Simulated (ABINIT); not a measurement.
# Quasiparticle gap of Ag3SI (R3) in ABINIT, part 3 of 3

Wanted: ground state, empty states, screening and self-energy for Ag3SI (R3).

ABINIT 10.8.3; LDA and many-body steps on it, plane waves. Known limits of the many-body steps: not at the basis limit; mesh may overstate the screening; d shell near the gap, gap tends to lie low; no spin-orbit coupling; coarse k mesh.

So far. Step 3 (Bands along the symmetry lines): The gap is 0.483 eV, −0.037 eV from the run before at this level. Step 4 (Empty states on the mesh, 2×2×2 mesh, 191 bands): On this mesh the gap is 0.520 eV.

### 5. Screening, 2×2×2 mesh, 175 bands, screening to 130.6 eV

The RPA dielectric matrix is built and inverted for each q.

This step: RPA screening on LDA, plane waves, norm-conserving pseudopotentials.

File run.abi:

```
acell 3*1.0 Angstrom
rprim 
  3.441686693909 1.987058739195 2.810125418200
  -3.441686693909 1.987058739195 2.810125418200
  0.000000000000 -3.974117478390 2.810125418200
ntypat 3
znucl 47 16 53
natom 5
typat 1 1 1 2 3
xred 
  0.530000000000 0.889500000000 0.017500000000
  0.017500000000 0.530000000000 0.889500000000
  0.889500000000 0.017500000000 0.530000000000
  0.031900000000 0.031900000000 0.031900000000
  0.500000000000 0.500000000000 0.500000000000
pp_dirpath "pseudos"
pseudos "Ag.upf, S.upf, I.upf"
ecut 39
ngkpt 2 2 2
nshiftk 1
shiftk 0 0 0
kptopt 1
chksymbreak 0
istwfk *1
occopt 1
irdwfk 1
optdriver 3
nband 175
ecuteps 4.8
inclvkb 2
awtr 1
symchi 1
indata_prefix "in"
outdata_prefix "out"
tmpdata_prefix "tmp"
```

Run with:

```console
$ OMP_NUM_THREADS=1 mpirun -n 4 abinit run.abi > log
```

Numbers of over 12 decimals in the logs are rounded to 6 here.

Log:

```text
.Version 10.8.3 of ABINIT. v10.8.2 released Aug 2026.

 Symmetries : space group R3 (#146); Bravais hR (rhombohedral)
[... echo of the input left out ...]
== DATASET  1 ==================================================================
-   mpi_nproc: 4, omp_nthreads: 1 (-1 if OMP is not activated)

--- !DatasetInfo
iteration_state: {dtset: 1, }
dimensions: {natom: 5, nkpt: 4, mband: 175, nsppol: 1, nspinor: 1, nspden: 1, mpw: 9104, }
cutoff_energies: {ecut:  39.0, pawecutdg:  -1.0, }
electrons: {nelect:   7.00000000E+01, charge:   0.00000000E+00, occopt:   1.00000000E+00, tsmear:   1.00000000E-02, }

 SCREENING: Calculation of the susceptibility and dielectric matrices

 Based on a program developped by R.W. Godby, V. Olevano, G. Onida, and L. Reining.
 Incorporated in ABINIT by V. Olevano, G.-M. Rignanese, and M. Torrent.
.Using double precision arithmetic ; gwpc =  8

[... cell and pseudopotentials left out ...]
--------------------------------------------------------------------------------

 ==== K-mesh for the wavefunctions ====
 Number of points in the irreducible wedge :     4
[... list of points left out ...]
 Together with  3 symmetry operations and time-reversal symmetry
 yields     8 points in the full Brillouin Zone.

 ==== Q-mesh for the screening function ====
 Number of points in the irreducible wedge :     4
[... list of points left out ...]
 Together with  3 symmetry operations and time-reversal symmetry
 yields     8 points in the full Brillouin Zone.

 setmesh: FFT mesh size selected  =    36x   36x   36
          total number of points  =        46656

 vcoul_init : cutoff-mode = AUXILIARY_FUNCTION
 q-points for optical limit:   1
     1)      0.000010    0.000020    0.000030

- screening: taking advantage of time-reversal symmetry
- Maximum band index for partially occupied states nbvw = 35
- Remaining bands to be divided among processors   nbcw = 140
- Number of bands treated by each node ~35

 Number of electrons calculated from density =   70.0000; Expected =   70.0000
 average of density, n =  0.089959
 r_s =    1.3845
 omega_plasma =   28.9319 [eV]

 calculating chi0 at frequencies [eV] :
  1    0.000000E+00    0.000000E+00
  2    0.000000E+00    2.893189E+01

--------------------------------------------------------------------------------
  q-point number  1        q = ( 0.000000, 0.000000, 0.000000) [r.l.u.]
--------------------------------------------------------------------------------
[... chi0 elements left out ...]
 For q-point:  0.000010 0.000020 0.000030
  dielectric constant =  27.3301
  dielectric constant without local fields =  29.5805

  Average fulfillment of the sum rule on Im[epsilon] for q-point    1 :     55.80  [%]
[... wings left out ...]
  q-point number  2        q = ( 0.500000, 0.000000, 0.000000) [r.l.u.]
--------------------------------------------------------------------------------
[... chi0 elements left out ...]
  Average fulfillment of the sum rule on Im[epsilon] for q-point    2 :     62.48  [%]

 [... 2 further q-points ...]
```

It took 60 s on 4 MPI ranks of Arm Neoverse V1, shared host; peak memory 1.4 GiB; 4 min of CPU time.

Numbers from this step:

* ε∞ with local fields, on this mesh, along the program's q direction: 27.33
* the same without local fields: 29.58
* plasma frequency: 28.93 eV
* plane waves in the screening matrix: 389

Local fields lower ε∞ by 8 %. On a Γ-centred mesh this coarse the value itself is usually too large, while a short band sum pulls it down.

### 6. Self-energy, 2×2×2 mesh, 175 bands, screening to 130.6 eV

The self-energy is evaluated for the states that the input lists, and the levels follow from it, in one-shot runs by the linearised quasiparticle equation.

This step: G0W0 on LDA, plane waves, norm-conserving pseudopotentials.

run.abi: that of step 5 with these lines changed.

```diff
@@ -26,8 +26,17 @@
 irdwfk 1
-optdriver 3
+optdriver 4
 nband 175
+gwcalctyp 0
+ecutsigx 39
+symsigma 1
+nkptgw 2
+kptgw 
+  0.5000000000 0.5000000000 0.0000000000
+  0.0000000000 0.0000000000 0.0000000000
+bdgw 
+  34 37
+  34 38
 ecuteps 4.8
-inclvkb 2
-awtr 1
-symchi 1
+irdscr 1
+ppmodel 1
 indata_prefix "in"
```

Log:

```text
.Version 10.8.3 of ABINIT. v10.8.2 released Aug 2026.

 Symmetries : space group R3 (#146); Bravais hR (rhombohedral)
[... echo of the input left out ...]
== DATASET  1 ==================================================================
-   mpi_nproc: 4, omp_nthreads: 1 (-1 if OMP is not activated)

--- !DatasetInfo
iteration_state: {dtset: 1, }
dimensions: {natom: 5, nkpt: 4, mband: 175, nsppol: 1, nspinor: 1, nspden: 1, mpw: 9104, }
cutoff_energies: {ecut:  39.0, pawecutdg:  -1.0, }
electrons: {nelect:   7.00000000E+01, charge:   0.00000000E+00, occopt:   1.00000000E+00, tsmear:   1.00000000E-02, }

 SIGMA: Calculation of the GW corrections

 Based on a program developped by R.W. Godby, V. Olevano, G. Onida, and L. Reining.
 Incorporated in ABINIT by V. Olevano, G.-M. Rignanese, and M. Torrent.
.Using double precision arithmetic ; gwpc =  8

[... cell and pseudopotentials left out ...]
--------------------------------------------------------------------------------

 ==== K-mesh for the wavefunctions ====
 Number of points in the irreducible wedge :     4
[... list of points left out ...]
 Together with  3 symmetry operations and time-reversal symmetry
 yields     8 points in the full Brillouin Zone.

 ==== Q-mesh for screening function ====
 Number of points in the irreducible wedge :     4
[... list of points left out ...]
 Together with  3 symmetry operations and time-reversal symmetry
 yields     8 points in the full Brillouin Zone.

 vcoul_init : cutoff-mode = AUXILIARY_FUNCTION
 q-points for optical limit:   1
     1)      0.000010    0.000020    0.000030
 setmesh: FFT mesh size selected  =    54x   54x   54
          total number of points  =       157464

 Number of electrons calculated from density =   70.0000; Expected =   70.0000
 average of density, n =  0.089959
 r_s =    1.3845
 omega_plasma =   28.9319 [eV]

 === KS Band Gaps ===
  >>>> For spin  1
   Minimum direct gap =   0.9086 [eV], located at k-point      :   0.0000  0.0000  0.0000
   Fundamental gap    =   0.5201 [eV], Top of valence bands at :   0.5000  0.5000  0.0000
                                       Bottom of conduction at :   0.0000  0.0000  0.0000
 SIGMA fundamental parameters:
 PLASMON POLE MODEL  1
 number of plane-waves for SigmaX                 9045
 number of plane-waves for SigmaC and W            389
 number of plane-waves for wavefunctions          9045
 number of bands                                   175
 number of independent spin polarizations            1
 number of spinorial components                      1
 number of k-points in IBZ                           4
 number of q-points in IBZ                           4
 number of symmetry operations                       3
 number of k-points in BZ                            8
 number of q-points in BZ                            8
 number of frequencies for dSigma/dE                 9
 frequency step for dSigma/dE [eV]                0.25
 number of omega for Sigma on real axis              0
 max omega for Sigma on real axis  [eV]           0.00
 zcut for avoiding poles [eV]                     0.10

 EPSILON^-1 parameters (SCR file):
 dimension of the eps^-1 matrix on file            389
 dimension of the eps^-1 matrix used               389
 number of plane-waves for wavefunctions          9045
 number of bands                                   175
 number of q-points in IBZ                           4
 number of frequencies                               2
 number of real frequencies                          1
 number of imag frequencies                          1

 matrix elements of self-energy operator (all in [eV])

 Perturbative Calculation

--- !SelfEnergy_ee
iteration_state: {dtset: 1, }
kpoint     : [   0.500,    0.500,    0.000, ]
spin       : 1
KS_gap     :    1.735
QP_gap     :    2.459
Delta_QP_KS:    0.724
data: !SigmaeeData |
     Band     E0 <VxcDFT>   SigX SigC(E0)      Z dSigC/dE  Sig(E)    E-E0       E
       34   5.124 -17.014 -20.202   3.055   0.787  -0.271 -17.119  -0.105   5.019
       35   5.429 -16.609 -19.545   2.821   0.789  -0.267 -16.700  -0.090   5.339
       36   7.164 -13.054  -8.591  -3.677   0.806  -0.240 -12.421   0.634   7.798
       37   7.589 -10.989  -6.745  -3.647   0.815  -0.227 -10.502   0.486   8.075

--- !SelfEnergy_ee
iteration_state: {dtset: 1, }
kpoint     : [   0.000,    0.000,    0.000, ]
spin       : 1
KS_gap     :    0.909
QP_gap     :    1.607
Delta_QP_KS:    0.698
data: !SigmaeeData |
     Band     E0 <VxcDFT>   SigX SigC(E0)      Z dSigC/dE  Sig(E)    E-E0       E
       34   5.041 -17.073 -20.501   3.246   0.785  -0.274 -17.216  -0.143   4.898
       35   5.041 -17.073 -20.501   3.246   0.785  -0.274 -17.216  -0.143   4.898
       36   5.950 -14.812 -11.280  -2.834   0.796  -0.256 -14.256   0.556   6.505
       37   7.617 -12.824  -8.326  -3.694   0.811  -0.233 -12.172   0.652   8.269
       38   7.617 -12.824  -8.326  -3.694   0.811  -0.233 -12.172   0.652   8.269

== END DATASET(S) ==============================================================
================================================================================

 -outvars: echo values of variables after computation  --------
           etotal      0.0000000000E+00
            nband         175
             nkpt           4
          spgroup         146
 [... the other variables as echoed above ...]

 Calculation completed.
```

The job ended after 21 s (4 MPI ranks; peak memory 1.1 GiB; 84 s of CPU time).

This step gave:

| Item | Value |
| --- | --- |
| G0W0 gap on the points computed | 1.166 eV |
| starting gap on the mesh | 0.5200 eV |
| k of the valence top | 0.5, 0.5, 0 |
| k of the conduction bottom | 0, 0, 0 |
| Z at the valence top | 0.789 |
| Z at the conduction bottom | 0.796 |
| least direct G0W0 gap on the computed points | 1.607 eV |

The gap on the mesh goes from 0.52 eV to 1.17 eV, a correction of +0.65 eV.

Limits: finite bands, cutoff and mesh; d shell near the gap, gap tends to lie low; no spin-orbit coupling; coarse k mesh. v1 is the top filled band, c1 the lowest empty one. The levels before and after the correction (eV, zero at the valence-band top of each column):

```
           conduction bottom  valence top
Kohn-Sham               0.52         0.00
     G0W0               1.17         0.00
```

```
                    level  energy (eV)
Kohn-Sham  (0.5 0.5 0) v2       -0.306
Kohn-Sham  (0.5 0.5 0) v1        0.000
Kohn-Sham  (0.5 0.5 0) c1        1.735
Kohn-Sham  (0.5 0.5 0) c2        2.159
Kohn-Sham         Γ v2-v1       -0.389
Kohn-Sham            Γ c1        0.520
Kohn-Sham         Γ c2-c3        2.187
     G0W0  (0.5 0.5 0) v2       -0.320
     G0W0  (0.5 0.5 0) v1        0.000
     G0W0  (0.5 0.5 0) c1        2.459
     G0W0  (0.5 0.5 0) c2        2.736
     G0W0         Γ v2-v1       -0.441
     G0W0            Γ c1        1.166
     G0W0         Γ c2-c3        2.930
```

### 7. Where the time went

Times are wall times on 4 MPI ranks of Arm Neoverse V1, shared host, good to a factor of about two.

```
                          step     time  share  memory (GiB)
                  ground state     86 s   22 %          0.45
bands along the symmetry lines  2.4 min   37 %          0.64
      empty states on the mesh     78 s   20 %          0.49
                     screening     60 s   15 %           1.4
                   self-energy     21 s    5 %           1.1
```

### 8. Outcome

| Quantity | Value |
| --- | --- |
| LDA gap | 0.48 eV, indirect |
| G0W0 gap on the mesh | 1.17 eV |
| G0W0 gap over the zone (rigid shift) | 1.13 eV |
| GW settings | 2×2×2 mesh, 175 bands, screening to 130.6 eV, Godby-Needs plasmon pole |
| known limits | not at the basis limit; mesh may overstate the screening; d shell near the gap, gap tends to lie low; no spin-orbit coupling; coarse k mesh |

**Reading.** G0W0 moves the gap on the mesh from 0.52 eV to 1.17 eV (+0.65 eV), with Z of 0.79 and 0.80 at the edges. The mesh misses the band edges by 0.04 eV in all; a rigid shift gives 1.13 eV for the zone. Local fields lower the RPA ε∞ on this mesh from 29.58 to 27.33; a Γ-centred mesh this coarse tends to raise both, most where the direct gap is narrow, while a short band sum lowers them. Only 2 of the mesh's irreducible points were corrected, so a valley elsewhere could overtake. The dearest step here is «bands along the symmetry lines». Bands and cutoff are finite, so the gap is not at the basis limit. The miss can reach some tenths of an eV and take either sign; the mesh is an error of its own. In the G0W0 run levels were corrected at 2 k points alone, so a gap called «on the mesh» is the least over those, and an edge elsewhere would be missed. The 2×2×2 mesh is coarse for this cell, which bears on the long-range parts of exchange and screening. The RPA ε∞ on this mesh reaches over 25; with a narrow direct gap a coarse mesh can overstate it, and the correction is then too small. A d shell, filled or nearly so, lies near the gap. One-shot GW converges very slowly in bands there, not always from below, and on a semilocal start the gap tends to come out low; starts rich in exact exchange can overshoot instead. The many-body steps are scalar-relativistic: spin-orbit coupling is not in them.

[Paths, hosts, dates, memory and timing lines, banners, echoed tables and standing remarks are left out of the program output.]

[Logs are printed without paths, hosts, clocks, repeated set-up lines and the standing remarks that a program may print on its own settings, such as how far it seeks lower states.]

[Runs of the session that timed out or met a known fault of the program may be left out.]

[Hosts, paths, dates, database ids (printed as entryN), source tags and the programs' standing remarks are cut or masked in the printed files.]

[G0W0 gaps are taken among the corrected bands and points alone; a level outside them can change the order at an edge.]

[Where the unnamed code stands beside ABINIT at settings called matched, ABINIT's density can come from a denser mesh and the files from another edition; pairs whose starting gaps differed by over 0.03 eV were left out, so agreement reads better than it is.]
